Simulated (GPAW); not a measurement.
# O K edge of KBiO3 (Pm-3m): cell size and cost

How large a supercell does the O K edge of KBiO3 (Pm-3m) need, and what does it cost? The absorber has 2 Bi at 2.14 Å (linear, site symmetry 4/mmm).

The runs were made apart and are set side by side; the one with the holes farthest apart serves as the reference. All curves get a further Gaussian of 1.5 eV full width, so that line shapes and meshes matter less.

**1. Cost and result by level**

| run | hole distance (Å) | k mesh | core time | raw zero (eV) | zero less the added terms (eV) | r.m.s. from the reference after the best shift (%) |
| --- | --- | --- | --- | --- | --- | --- |
| GPAW LDA, 10 atoms | 6.1 | 5×5×5 | 7.9 min | 531.6 | 522.8 | 4 |
| GPAW LDA, 20 atoms | 7.4 | 5×5×5 | 47 min | 531.4 | 522.6 | - |

Times are from shared hosts. The zero: total-energy differences, less 8.8 eV, the free-atom term for the hole's spin; LDA puts this hole about 4 eV below PBE, itself good to a few eV.

```tsv
E (eV)	GPAW LDA, 10 atoms	GPAW LDA, 20 atoms
-2.00	0.01	0.00
-1.25	0.09	0.03
-0.50	0.39	0.20
0.25	0.72	0.60
1.00	0.80	0.91
1.75	0.69	0.75
2.50	0.43	0.41
3.25	0.19	0.18
4.00	0.19	0.14
4.75	0.61	0.45
5.50	1.47	1.25
6.25	2.20	2.11
7.00	2.36	2.42
7.75	2.32	2.40
8.50	2.08	2.24
9.25	1.67	1.79
10.00	1.33	1.34
10.75	1.08	1.08
11.50	0.90	0.91
12.25	0.73	0.76
13.00	0.52	0.59
13.75	0.35	0.42
14.50	0.31	0.33
15.25	0.42	0.39
16.00	0.59	0.55
16.75	0.77	0.73
17.50	0.94	0.90
18.25	1.05	1.00
19.00	1.04	1.02
19.75	0.92	0.96
20.50	0.75	0.83
21.25	0.64	0.71
22.00	0.61	0.66
22.75	0.65	0.67
23.50	0.73	0.73
24.25	0.85	0.83
25.00	1.02	0.96
25.75	1.21	1.11
26.50	1.36	1.27
27.25	1.46	1.40
28.00	1.48	1.48
28.75	1.44	1.51
29.50	1.38	1.49
30.25	1.30	1.42
31.00	1.21	1.32
31.75	1.13	1.19
```

**2. Reading**

The smallest cell differs from the reference by 4 % r.m.s. after a shift of 0.2 eV at 0.17 of its cost, so it already gives the shape. Its highest intensity below 16 eV lies at 7.0 eV against 7.2 eV. Whether the reference itself is converged wasn't tested.

 Lifetime broadening is put in by hand, and intensities beyond about 20 eV depend on it. Meshes are coarse enough for small ripples in KBiO3 (Pm-3m). No gap over 0.35 eV is found on the unit cell's mesh (right for a metal, a fault of the functional for a small-gap or correlated insulator) in KBiO3 (Pm-3m) and KBiO3 (Pm-3m). Some cells keep the holes under 6.5 Å apart, so shapes are probably not fully converged. The structures are entries of the Materials Project (computed), used as given.

Measured cost of this study's runs, whether or not they are used above (GPAW, LDA, KBiO3, cutoff 500 eV), on shared hosts:

| run | atoms | k-mesh | spectrum's k-mesh | empty bands | core hole | hardware | wall time |
| --- | --- | --- | --- | --- | --- | --- | --- |
| SCF | 5 | 6×6×6 | – | – | – | 4 MPI ranks of Arm Neoverse V2 | 12 s |
| SCF | 20 | 4×4×4 | – | – | – | 4 MPI ranks of Arm Neoverse V2 | 2.1 min |
| core-level spectrum | 20 | 4×4×4 | 5×5×5 | 189 | XCH | 4 MPI ranks of Arm Neoverse V2 | 12 min |
| SCF | 5 | 6×6×6 | – | – | – | 2 MPI ranks of Arm Neoverse V1 | 27 s |
| SCF | 10 | 4×4×4 | – | – | – | 2 MPI ranks of Arm Neoverse V1 | 43 s |
| core-level spectrum | 10 | 4×4×4 | 5×5×5 | 96 | XCH | 2 MPI ranks of Arm Neoverse V1 | 4 min |

[Logs are printed without paths, hosts, clocks, repeated set-up lines and the standing remarks that a program may print on its own settings, such as how far it seeks lower states.]

[Hosts, paths, dates, database ids (printed as entryN), source tags and the programs' standing remarks are cut or masked in the printed files.]
